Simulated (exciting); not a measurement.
# Electron–core-hole interaction in the F K spectrum of CsCdF3, part 2 of 2

Aim: the F K absorption edge of CsCdF3 with the electron–hole interaction treated explicitly, and what each term of the kernel does.

exciting sodium; X-ray absorption, core-level Bethe-Salpeter equation, exchange and statically screened direct term, Tamm-Dancoff, all-electron LAPW+lo LDA.

So far. Step 5 (Independent particles): Maxima (height): 3.0 eV (0.32), 6.7 eV (0.58), 8.8 eV (0.37), 12.9 eV (0.31) and 18.8 eV (0.31); 1 lower ones aren't listed. The spectrum differs from the singlet run by 70 % r.m.s. Moving the earlier curve by +3.2 eV leaves 38 %. The highest maximum lies at 6.7 eV (0.58), against 3.0 eV (1.00). Step 6 (Exchange alone): Maxima (height): 3.1 eV (0.31), 6.8 eV (0.57), 8.8 eV (0.37), 12.9 eV (0.31) and 18.8 eV (0.31); 1 lower ones aren't listed.

## 8. Another input

In this try the input is made faulty on purpose, to show what that does.

input.xml

```
<input>
  <title>CsCdF3</title>
  <structure speciespath="." autormt="false" epslat="1.0e-5">
    <crystal>
      <basevect>8.4788433567 0.0000000000 0.0000000000</basevect>
      <basevect>0.0000000000 8.4788433567 0.0000000000</basevect>
      <basevect>0.0000000000 0.0000000000 8.4788433567</basevect>
    </crystal>
    <species speciesfile="Cs.xml" rmt="2.464">
      <atom coord="0.0000000000 0.0000000000 0.0000000000"/>
    </species>
    <species speciesfile="Cd.xml" rmt="2.240">
      <atom coord="0.5000000000 0.5000000000 0.5000000000"/>
    </species>
    <species speciesfile="F.xml" rmt="1.872">
      <atom coord="0.5000000000 0.5000000000 0.0000000000"/>
      <atom coord="0.5000000000 0.0000000000 0.5000000000"/>
      <atom coord="0.0000000000 0.5000000000 0.5000000000"/>
    </species>
  </structure>
  <groundstate do="skip" xctype="LDA_PW" ngridk="3 3 3" rgkmax="7" gmaxvr="14" nempty="8" swidth="0.001" maxscl="100" epsengy="1e-5"/>
  <xs xstype="BSE" ngridk="2 2 2" ngridq="2 2 2" vkloff="0 0 0" rgkmax="7" nempty="48" gqmax="3" lmaxapwwf="5" lmaxemat="2" broad="0.01654" tevout="true">
    <energywindow intv="23.468 25.085" points="439"/>
    <screening screentype="full" nempty="72"/>
    <BSE xas="true" xasspecies="3" xasatom="1" xasedge="K" bsetype="singlet" nstlxas="1 44"/>
    <qpointset>
      <qpoint>0 0 0</qpoint>
    </qpointset>
    <plan>
      <doonly task="xsgeneigvec"/>
      <doonly task="writepmatxs"/>
      <doonly task="scrgeneigvec"/>
      <doonly task="scrwritepmat"/>
      <doonly task="screen"/>
      <doonly task="scrcoulint"/>
      <doonly task="exccoulint"/>
    </plan>
  </xs>
</input>
```

input.xml for the last start (plan only)

```
  <plan>
    <doonly task="bse"/>
  </plan>
```

Launch:

```
> OMP_NUM_THREADS=1 mpirun -n 4 exciting
> OMP_NUM_THREADS=4 exciting
```

Numbers of over 12 decimals in the logs are rounded to 6 here.

What it wrote:

```text
| EXCITING SODIUM started for task xsgeneigvec ( 301)                          =
One-shot GS runs for BSE calculations
One-shot GS runs for k+qmt/2 grids
Info(xsgeneigvec): Generating eigenvectors for Q-point      1
Info(xsgeneigvec): Generation of eigenvectors finished
| EXCITING SODIUM started for task writepmatxs ( 320)                          =
Info(writepmatxs): Momentum matrix elements finished
| EXCITING SODIUM started for task scrgeneigvec ( 401)                         =
One-shot GS runs for BSE calculations
One-shot GS runs for k+qmt/2 grids
[...]
Info(setup_bse_block): Setting up RR part of hamiltonian
Info(setup_bse_block): Singlet spin state
Info(bse): Diagonalizing RR Hamiltonian (TDA)
Info(bse): Invoking Lapack routine ZHEEVR
       704 eigen solutions found in the interval:
         i1=       1 i2=     704
Info(bse): Writing excition energies and oscillator strengths to text file.
Info(makespectrum_dist): Making spectrum using formula for coupling with time reversed AR basis.
Info(makespectrum_dist): Using formalism for vanishing momentum transfer.
Info(writederived): Writing quantities derived from the macroscopic dielectric function.
Info(bselauncher): Spectrum finished for iqmt=  1
Info(bselauncher): All done for BSE type singlet
```

The job ended after 4 min (4 MPI ranks of Arm Neoverse N1, shared host).

Wall time by task: xsgeneigvec 23 s, writepmatxs 7 s, scrgeneigvec 13 s, scrwritepmat 6.2 s, screen 34 s, scrcoulint 34 s, exccoulint 2 min, bse 2.4 s.

The input has a fault: a coarse mesh through the zone centre samples only symmetric points. In all it changes the k mesh from 3×3×3 to 2×2×2 and mesh offset from shifted to 0 0 0. Against the singlet run the r.m.s. difference is 32 %. The highest maximum lies at 0.1 eV (0.85), against 3.0 eV (1.00). The first bright state moves from -0.55 to 0.08 eV. The lowest bare transition of this run lies at 0.00 eV, against 0.62. A coarse mesh samples few band energies, and it inflates the long-range part of the attraction. Symmetric points repeat the same band energies.

```tsv
E (eV)	first run	this run
-4.0	0.02	0.02
-3.0	0.03	0.03
-2.0	0.06	0.05
-1.0	0.26	0.14
0.0	0.47	0.82
1.0	0.33	0.25
2.0	0.27	0.35
3.0	0.98	0.54
4.0	0.55	0.51
5.0	0.49	0.44
6.0	0.27	0.29
7.0	0.20	0.25
8.0	0.19	0.29
9.0	0.18	0.12
10.0	0.20	0.31
11.0	0.26	0.13
12.0	0.14	0.11
13.0	0.10	0.07
14.0	0.09	0.10
15.0	0.09	0.12
16.0	0.21	0.19
17.0	0.23	0.34
18.0	0.14	0.11
19.0	0.10	0.09
20.0	0.15	0.16
21.0	0.34	0.34
22.0	0.27	0.37
23.0	0.30	0.26
24.0	0.35	0.15
```

## 9. The levels of theory side by side

```tsv
level	curve passes 0.15 (eV)	highest maximum (eV)	its height
IP	2.1	6.7	0.58
RPA	2.1	6.8	0.57
singlet	-1.3	3.0	1.00
```

```tsv
E (eV)	IP	RPA	singlet
-3.0	0.01	0.01	0.03
-2.0	0.01	0.01	0.06
-1.0	0.02	0.01	0.26
0.0	0.03	0.03	0.47
1.0	0.06	0.06	0.33
2.0	0.14	0.14	0.27
3.0	0.31	0.31	0.98
4.0	0.16	0.16	0.55
5.0	0.31	0.30	0.49
6.0	0.42	0.41	0.27
7.0	0.57	0.56	0.20
8.0	0.33	0.33	0.19
9.0	0.35	0.36	0.18
10.0	0.24	0.24	0.20
11.0	0.26	0.27	0.26
12.0	0.25	0.25	0.14
13.0	0.30	0.31	0.10
14.0	0.18	0.19	0.09
15.0	0.13	0.13	0.09
16.0	0.09	0.09	0.21
17.0	0.11	0.11	0.23
18.0	0.17	0.17	0.14
19.0	0.28	0.28	0.10
20.0	0.12	0.12	0.15
21.0	0.12	0.12	0.34
22.0	0.17	0.17	0.27
23.0	0.25	0.25	0.30
24.0	0.34	0.34	0.35
```

## 10. Outcome

| Item | Value |
| --- | --- |
| absorber and edge | F K, atom 3 |
| surroundings | 2 Cd at 2.24 Å (linear, site symmetry 4/mmm) |
| first bright state | -0.55 eV from the Kohn–Sham onset, on this mesh |
| highest maximum | 3.0 eV |
| cost of the BSE run | 14 min on 4 MPI ranks of Arm Neoverse N1, shared host; the last task ran on as many threads |

**Reading.** Is a core exciton bound? Yes on this mesh: the first bright state (over 5 % of the brightest) lies at -0.55 eV from the Kohn–Sham onset and at -1.17 eV from the lowest bare transition of its own mesh; weaker or dark states reach down to -0.86 eV. Changing the cutoff of the screened term (bohr⁻¹) from 3 to 4 alters the spectrum by 8 % r.m.s. Exchange alone changes the independent-particle spectrum by 1.4 % r.m.s. Binding energies aren't converged on 27 k points, and fine structure above the first lines is partly noise of the mesh. Exchange and the short-range direct term aren't converged in the kernel cutoff. The zero comes from the unshifted 3×3×3 ground-state mesh; it is exact only where the band minimum lies on that mesh. The Kohn–Sham onset, 651 eV, is no photon energy: the scale needs a rigid shift. Bands and screening come from semilocal DFT, whose small gap overscreens. Vibrations and energy-dependent lifetimes are left out. The structure is a Materials Project entry, computed there, and may be a hypothetical form.

[Banner, clock and machine lines of the logs are left out without a mark of their own.]

[Logs are printed without paths, hosts, clocks, repeated set-up lines and the standing remarks that a program may print on its own settings, such as how far it seeks lower states.]

[Hosts, paths, dates, database ids (printed as entryN), source tags and the programs' standing remarks are cut or masked in the printed files.]
